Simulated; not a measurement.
# TiO2 (model structure): what the settings do to the optical spectrum

How far do the settings move the optical read-outs of TiO2 (model structure)? The structure is a model built here, which may or may not match a known phase.

Program: an electronic-structure code. Level of theory: DFT, PBE, plane-wave PAW, default files, scalar-relativistic, independent-particle optical response without local fields. Results are calculated unless marked as measured.

Report form: the programs' logs are mostly left out.

In doubt: masses and optical values from hybrid runs of this build are listed as unsure, which bears on optical spectra.

## 1. The starting structure

The cell holds 3 atoms: 1 Ti and 2 O. Its edges and angles: a = 3.460 Å, b = 3.460 Å, c = 28.145 Å, α = 90.0°, β = 90.0°, γ = 60.0°. All Sn replaced by Ti in a single layer of SnO2. Vacuum lies along c. The height across the vacuum is the one that the program set for its solve, not the one typed.

## 2. Relaxation

The structure was built or cut out here, so it is relaxed before any spectrum is computed.

This step: DFT, PBE, plane-wave PAW, default files, scalar-relativistic, relaxation.

input.yaml reads:

```yaml
crystal:
  lattice:
    - [3.45974378, 0.0, 0.0]
    - [1.7298719, 2.99622601, 0.0]
    - [0.0, 0.0, 18.03074667]
  atoms:
    - { symbol: Ti, position: [0.33333333, 0.33333333, 0.5] }
    - { symbol: O, position: [0.0, 0.0, 0.43975917] }
    - { symbol: O, position: [0.66666667, 0.66666667, 0.56024083] }
  periodic: [true, true, false]
kpoints:
  mp_grid: { grid: [9, 9, 1] }
scf:
  occupations: { method: fermi_dirac, width: 0.05 }
hamiltonian:
  xc: pbe
  pseudopotentials: { kind: paw }
output:
  forces: true
  stress: true
relax:
  f_tol: 0.02
  max_steps: 50
  cell: {}
```

Run with:

```sh
$ dft run input.yaml --threads 4 --pin off --max-ram 8192MiB --backend cpu --events-out ev --progress --plain --runs-dir out
```

Wall time 4.2 s (4 threads of AMD EPYC 9R45, shared host); peak memory 0.61 GiB; 14 s of CPU time.

With the open boundary the program solves in a cell lengthened to 28.1 Å along the normal; volumes below are of that cell.

Relaxation path:

```csv
step,energy less that of the first step (eV),largest force component (eV/Å),volume (Å³)
1,0.0000,3.0102,291.75
2,-1.4072,1.0159,278.13
3,-2.2568,0.7501,251.49
4,-2.7169,0.3973,225.91
5,-2.7546,0.1743,216.33
6,-2.7569,0.0160,218.53
7*,-2.7455,0.0162,218.53
8,-2.7463,0.0004,217.85
9*,-2.7459,0.0003,217.85
```

Relaxation steps marked * repeat the geometry before them on a plane-wave basis chosen anew for their cell, so energy and pressure can jump there.

The run keeps the 12 symmetry operations that it works with, so distortions that break them were not tested.

```csv
cell as run,before,after,change
a (Å),3.460,2.990,-13.6 %
b (Å),3.460,2.990,-13.6 %
```

The atoms that moved most (Å, along periodic axes as changes of fractional coordinates times the final cell, across vacuum about the mean position):

```csv
atom,dx,dy,dz,length
O2,0.000,0.000,0.121,0.121
O3,0.000,0.000,-0.121,0.121
```

The relaxed structure:

```
Ti O
1.0
     2.98964    0.00000    0.00000
     1.49482    2.58911    0.00000
     0.00000    0.00000   28.14475
Ti O
1 2
Direct
  0.33333 0.33333 0.32032
  0.00000 0.00000 0.28604
  0.66667 0.66667 0.35460
```

The relaxation ends with a largest force component of 2.9e-4 eV/Å.

## 3. Spectrum

The spectrum is a sum over vertical transitions between filled and empty bands at the fixed density, so many empty bands are needed.

This step: DFT, PBE, plane-wave PAW, default files, scalar-relativistic, independent-particle optical response without local fields.

input.yaml reads:

```yaml
crystal:
  lattice:
    - [2.9896428467, -5.0e-09, 0.0]
    - [1.4948214277, 2.589106651, 0.0]
    - [0.0, 0.0, 16.93]
  atoms:
    - { symbol: Ti, position: [0.3333333333, 0.3333333333, 0.5] }
    - { symbol: O, position: [0.0, 0.0, 0.4430153489] }
    - { symbol: O, position: [0.6666666667, 0.6666666667, 0.5569846511] }
kpoints:
  mp_grid: { grid: [10, 10, 1] }
scf:
  occupations: { method: fixed }
hamiltonian:
  xc: pbe
  pseudopotentials: { kind: paw }
output:
  optics:
    e_range: [0, 12]
    de: 0.05
    sigma: 0.1
    nscf_kmesh: { grid: [18, 18, 1] }
    bands: { spectra_wanted_up_to: 12 }
```

Elapsed: 5.4 s, on 4 threads; peak memory 0.8 GiB; 20 s of CPU time.

Numbers from this step:

```
static polarisability along x                         : 2.303 Å
onset (0.5 % absorbance, or the direct gap if higher) : 2.890 eV
strongest absorbance peak                             : 7.158 eV
peak absorbance                                       : 18.15 %
least direct gap on the mesh                          : 2.890 eV
bands summed                                          : 27
spectra valid up to                                   : 16.53 eV
program's estimate of the k-sum error in Im epsilon   : 0.09 %
electrons in the f-sum                                : 10.17
```

The absorbance of the free sheet, E ∥ x or y has structure finer than the step of the table below, so its rows give means over 0.5 eV, whole bins alone (the curve runs from 0 to 12 eV). Peaks (eV: height): 3.70: 7.14, 4.40: 12.9, 5.50: 9.52, 6.05: 16.6, 7.15: 18.1, 7.95: 15.9, 9.75: 8.27.

Table of absorbance of the free sheet, E ∥ x or y by photon energy; means over each step:

```csv
photon energy (eV),"absorbance of the free sheet, E ∥ x or y (%)"
2.0,0
2.5,0.00482
3.0,2.66
3.5,6.05
4.0,5.62
4.5,10.1
5.0,6.99
5.5,6.93
6.0,10.9
6.5,13.0
7.0,16.4
7.5,10.7
8.0,10.9
8.5,4.57
9.0,4.37
9.5,4.50
10.0,3.40
10.5,1.35
11.0,1.13
11.5,1.06
```

## 4. PBE on a coarse mesh, 9×9×1

To tell the functional's effect from that of the sum over k, the base functional is repeated as a sum at the points of a coarse mesh.

input.yaml, the sections that differ from step 3:

```yaml
kpoints:
  mp_grid: { grid: [6, 6, 1] }
scf:
  occupations: { method: fixed }
  n_extra_bands: 16
output:
  optics:
    e_range: [0, 12]
    de: 0.05
    sigma: 0.15
    nscf_kmesh: { grid: [9, 9, 1] }
    kdotp_interpolation: "off"
    bands: scf
# crystal, hamiltonian: as in step 3
```

Wall time 1 s (4 threads); peak memory 0.41 GiB.

This step gave:

```
static polarisability along x : 2.207 Å
least direct gap on the mesh  : 2.888 eV
bands summed                  : 28
spectra valid up to           : 16.61 eV
electrons in the f-sum        : 10.52
```

The sum runs over mesh points 0.27 Å⁻¹ apart with no interpolation, so peaks are partly noise of the mesh and static values carry its error.

The absorbance of the free sheet has structure finer than the step of the table below, so its rows give means over 0.5 eV, whole bins alone (the curve runs from 0 to 12 eV). Peaks (eV: height): base run 3.70: 7.14, 4.40: 12.9, 5.50: 9.52, 6.05: 16.6, 7.15: 18.1, 7.95: 15.9, 9.75: 8.27; PBE on a coarse mesh, 9×9×1 3.35: 7.72, 4.65: 11.2, 5.55: 8.92, 6.10: 15.8, 6.55: 14.3, 6.95: 18.9, 8.00: 13.6.

The runs together. Absorbance of the free sheet against photon energy; means over each step:

```csv
photon energy (eV),base run (%),"PBE on a coarse mesh, 9×9×1 (%)"
2.0,0,0
2.5,0.00482,0.119
3.0,2.66,2.22
3.5,6.05,6.25
4.0,5.62,6.40
4.5,10.1,9.73
5.0,6.99,6.63
5.5,6.93,7.22
6.0,10.9,11.0
6.5,13.0,12.6
7.0,16.4,16.2
7.5,10.7,11.8
8.0,10.9,10.2
8.5,4.57,5.09
9.0,4.37,3.99
9.5,4.50,4.72
10.0,3.40,3.37
10.5,1.35,1.10
11.0,1.13,1.48
11.5,1.06,0.991
```

The static polarisability goes from 2.30 to 2.21 Å and the least direct gap stays at 2.89 eV, in 18 % of the base run's time. The lines are 0.15 eV wide here and 0.1 eV there, which moves peaks by itself.

## 5. Hybrid HSE06

A hybrid functional mixes in exact exchange, which opens the gap towards quasiparticle values at a higher cost.

This step: DFT, HSE06, plane-wave PAW, default files, scalar-relativistic, independent-particle optical response without local fields.

input.yaml, as its differences from that of step 4:

```diff
@@ -15,3 +15,3 @@
 hamiltonian:
-  xc: pbe
+  xc: hse06
   pseudopotentials: { kind: paw }
@@ -23,3 +23,2 @@
     nscf_kmesh: { grid: [9, 9, 1] }
-    kdotp_interpolation: "off"
     bands: scf
```

Elapsed: 1.9 min, on 4 threads; peak memory 1.4 GiB.

This step gave:

- static polarisability along x: 1.452 Å
- least direct gap on the mesh: 4.494 eV
- spectra valid up to: 13.88 eV
- electrons in the f-sum: 11.77

The sum runs over mesh points 0.27 Å⁻¹ apart with no interpolation, so peaks are partly noise of the mesh and static values carry its error.

The absorbance of the free sheet has structure finer than the step of the table below, so its rows give means over 0.25 eV, whole bins alone (the curve runs from 0 to 12 eV). Peaks (eV: height): yardstick 3.350: 7.72, 4.650: 11.2, 5.550: 8.92, 6.100: 15.8, 6.550: 14.3, 6.950: 18.9, 8.000: 13.6; hybrid HSE06 4.950: 7.81, 6.400: 12.9, 7.600: 17.3, 8.800: 18.6, 9.800: 14.2, 11.700: 8.65.

The runs together. Table of absorbance of the free sheet by photon energy; means over each step:

```csv
photon energy (eV),yardstick (%),hybrid HSE06 (%)
2.25,0,0
2.50,0.0201,0
2.75,1.09,0
3.00,1.75,0
3.25,5.40,0
3.50,5.86,0
3.75,5.91,0
4.00,5.89,0.00101
4.25,8.75,0.352
4.50,9.43,1.94
4.75,9.32,3.03
5.00,5.94,6.64
5.25,6.94,5.83
5.50,8.07,6.70
5.75,4.92,5.92
6.00,12.5,8.98
6.25,13.4,10.6
6.50,13.2,9.91
6.75,12.9,5.34
7.00,17.8,6.28
7.25,14.7,8.14
7.50,11.4,14.8
7.75,9.96,14.0
8.00,12.2,8.94
8.25,5.27,15.6
8.50,5.56,15.2
8.75,5.04,17.7
9.00,4.02,16.7
9.25,3.31,14.3
9.50,4.05,12.1
9.75,6.61,13.0
10.00,2.69,8.28
10.25,1.70,4.91
10.50,1.12,4.40
10.75,0.841,5.10
11.00,1.87,4.85
11.25,1.30,3.38
11.50,1.02,4.81
11.75,0.525,7.33
```

Against “PBE on a coarse mesh, 9×9×1”: The static polarisability goes from 2.21 to 1.45 Å and the least direct gap goes from 2.89 to 4.49 eV, at 116 times that run's time.

## 6. Biaxial strain, x -2.0 %, y -2.0 %

How does the response follow a deformation of the cell?

This step: DFT, PBE, plane-wave PAW, default files, scalar-relativistic, independent-particle optical response without local fields.

input.yaml reads:

```yaml
crystal:
  lattice:
    - [2.9298499898, -4.9e-09, 0.0]
    - [1.4649249991, 2.537324518, 0.0]
    - [0.0, 0.0, 16.93]
  atoms:
    - { symbol: Ti, position: [0.3333333333, 0.3333333333, 0.5] }
    - { symbol: O, position: [0.0, 0.0, 0.4430153489] }
    - { symbol: O, position: [0.6666666667, 0.6666666667, 0.5569846511] }
kpoints:
  mp_grid: { grid: [10, 10, 1] }
scf:
  occupations: { method: fixed }
hamiltonian:
  xc: pbe
  pseudopotentials: { kind: paw }
output:
  optics:
    e_range: [0, 12]
    de: 0.05
    sigma: 0.1
    nscf_kmesh: { grid: [18, 18, 1] }
    bands: { spectra_wanted_up_to: 12 }
```

Run time: 5 s. Hardware: 4 threads; peak memory 0.76 GiB; 18 s of CPU time.

This step gave:

```
static polarisability along x                         : 2.227 Å
onset (0.5 % absorbance, or the direct gap if higher) : 3.024 eV
strongest absorbance peak                             : 7.658 eV
peak absorbance                                       : 18.85 %
least direct gap on the mesh                          : 3.024 eV
bands summed                                          : 26
spectra valid up to                                   : 15.86 eV
electrons in the f-sum                                : 9.825
```

The atoms keep their fractional positions in the strained cell; they aren't relaxed.

The runs together. Absorbance of the free sheet against photon energy; read off at these points:

```csv
photon energy (eV),base run (%),"biaxial strain, x -2.0 %, y -2.0 % (%)"
2.500,0,0
2.750,0.0727,1.5e-4
3.000,3.01,1.17
3.250,5.17,3.43
3.500,5.23,5.17
3.750,6.71,6.04
4.000,4.15,6.42
4.250,9.80,6.41
4.400,12.9,9.82
4.500,11.1,9.02
4.750,6.54,11.2
5.000,8.22,7.20
5.250,5.28,8.11
5.500,9.52,5.54
5.750,3.92,6.40
6.000,15.1,7.28
6.050,16.6,5.83
6.250,12.3,5.20
6.450,13.2,16.9
6.500,13.1,16.2
6.750,13.5,12.9
7.000,17.1,13.0
7.150,18.1,14.0
7.250,16.9,15.6
7.500,9.43,16.9
7.650,8.38,18.8
7.750,9.08,17.3
7.950,15.9,10.4
8.000,15.8,9.41
8.250,4.31,9.71
8.500,4.14,13.4
8.750,6.17,4.33
9.000,3.68,-
9.250,3.53,-
9.500,3.24,-
9.750,8.27,-
10.000,2.69,-
10.250,1.46,-
10.500,1.44,-
10.750,1.25,-
11.000,1.12,-
11.250,1.06,-
11.500,1.05,-
11.750,1.06,-
12.000,1.08,-
```

The static polarisability goes from 2.30 to 2.23 Å, the least direct gap goes from 2.89 to 3.02 eV, the onset goes from 2.89 to 3.02 eV and the strongest peak goes from 7.16 to 7.66 eV, at about the same cost.

## 7. Another setting tried

In this try the input is made faulty on purpose, to show what that does.

input.yaml, the sections that differ from step 6:

```yaml
crystal:
  lattice:
    - [2.9896428467, -5.0e-09, 0.0]
    - [1.4948214277, 2.589106651, 0.0]
    - [0.0, 0.0, 16.93]
  atoms:
    - { symbol: Ti, position: [0.3333333333, 0.3333333333, 0.5] }
    - { symbol: O, position: [0.0, 0.0, 0.4430153489] }
    - { symbol: O, position: [0.6666666667, 0.6666666667, 0.5569846511] }
scf:
  occupations: { method: fixed }
  max_iter: 75
magnetization:
  spin_polarized: [1, 2]
# kpoints, hamiltonian, output: as in step 6
```

Run time: 0.02 s. Hardware: 4 threads; peak memory 0.031 GiB.

The run ended with an error.

The program's message: “Error: YAML parse error: error: line 26 column 19: expected string scalar”

The change that led to it: magnetization.spin_polarized = [1, 2].

The base run's input doesn't have this fault.

## 8. Uniaxial strain, x -2.0 %

input.yaml, the sections that differ from step 7:

```yaml
crystal:
  lattice:
    - [2.9298499898, -5.0e-09, 0.0]
    - [1.4649249991, 2.589106651, 0.0]
    - [0.0, 0.0, 16.93]
  atoms:
    - { symbol: Ti, position: [0.3333333333, 0.3333333333, 0.5] }
    - { symbol: O, position: [0.0, 0.0, 0.4430153489] }
    - { symbol: O, position: [0.6666666667, 0.6666666667, 0.5569846511] }
scf:
  occupations: { method: fixed }
# kpoints, hamiltonian, output: as in step 7
# magnetization: removed
```

It took 11 s on 4 threads; peak memory 0.93 GiB.

Numbers from this step:

```
static polarisability along x                         : 2.274 Å
onset (0.5 % absorbance, or the direct gap if higher) : 2.868 eV
strongest absorbance peak                             : 7.495 eV
peak absorbance                                       : 19.15 %
least direct gap on the mesh                          : 2.868 eV
spectra valid up to                                   : 15.64 eV
electrons in the f-sum                                : 9.781
```

The atoms keep their fractional positions in the strained cell; they aren't relaxed.

The static polarisability goes from 2.30 to 2.27 Å, the least direct gap goes from 2.89 to 2.87 eV, the onset goes from 2.89 to 2.87 eV and the strongest peak goes from 7.16 to 7.50 eV, at 2.0 times the base run's time.

## 9. The ladder

Missteps, static runs and runs along another axis are left out of this table.

Times are for 4 threads of AMD EPYC 9R45, shared host. The series side by side:

```csv
no.,run,static polarisability along x (Å),least direct gap on the mesh (eV),time,memory (GiB)
1,spectrum,2.303,2.890,5.4 s,0.80
2,"PBE on a coarse mesh, 9×9×1 (k not converged)",2.207,2.888,1 s,0.41
3,hybrid HSE06 (k not converged),1.452,4.494,1.9 min,1.4
4,"biaxial strain, x -2.0 %, y -2.0 %",2.227,3.024,5 s,0.76
5,"uniaxial strain, x -2.0 %",2.274,2.868,11 s,0.93
```

## 10. Summary of results

```
static polarisability along x                         : 2.30 Å
onset (0.5 % absorbance, or the direct gap if higher) : 2.89 eV
strongest absorbance peak                             : 7.16 eV
peak absorbance                                       : 18.2 %
```

**Reading.** The static polarisability, missteps apart, moves most in “hybrid HSE06, against PBE on a coarse mesh, 9×9×1” (-34 %), “PBE on a coarse mesh, 9×9×1” (-4 %) and “biaxial strain, x -2.0 %, y -2.0 %” (-3 %). Lines 0.1 eV wide carry a tail of absorption under the direct gap, past the threshold already at 2.82 eV. Across the runs of step 9 the static polarisability along x runs from 1.45 Å (hybrid HSE06 (k not converged)) to 2.30 Å (spectrum), while the wall time spans a factor of 116. Excitons and phonon-assisted transitions are missing, and so are local fields; PBE gaps are as a rule too small, which pulls the onset down and the polarisability up. In the base run ε includes the program's bounded estimate of what the bands above those summed add. In the base run the cell is 16.9 Å high, and the in-plane polarisability is (ε − 1) times that height over 4π; a run in another cell uses its own height.

[Logs are printed without paths, hosts, clocks, repeated set-up lines and the standing remarks that a program may print on its own settings, such as how far it seeks lower states.]

[Hosts, paths, dates, database ids (printed as entryN), source tags and the programs' standing remarks are cut or masked in the printed files.]
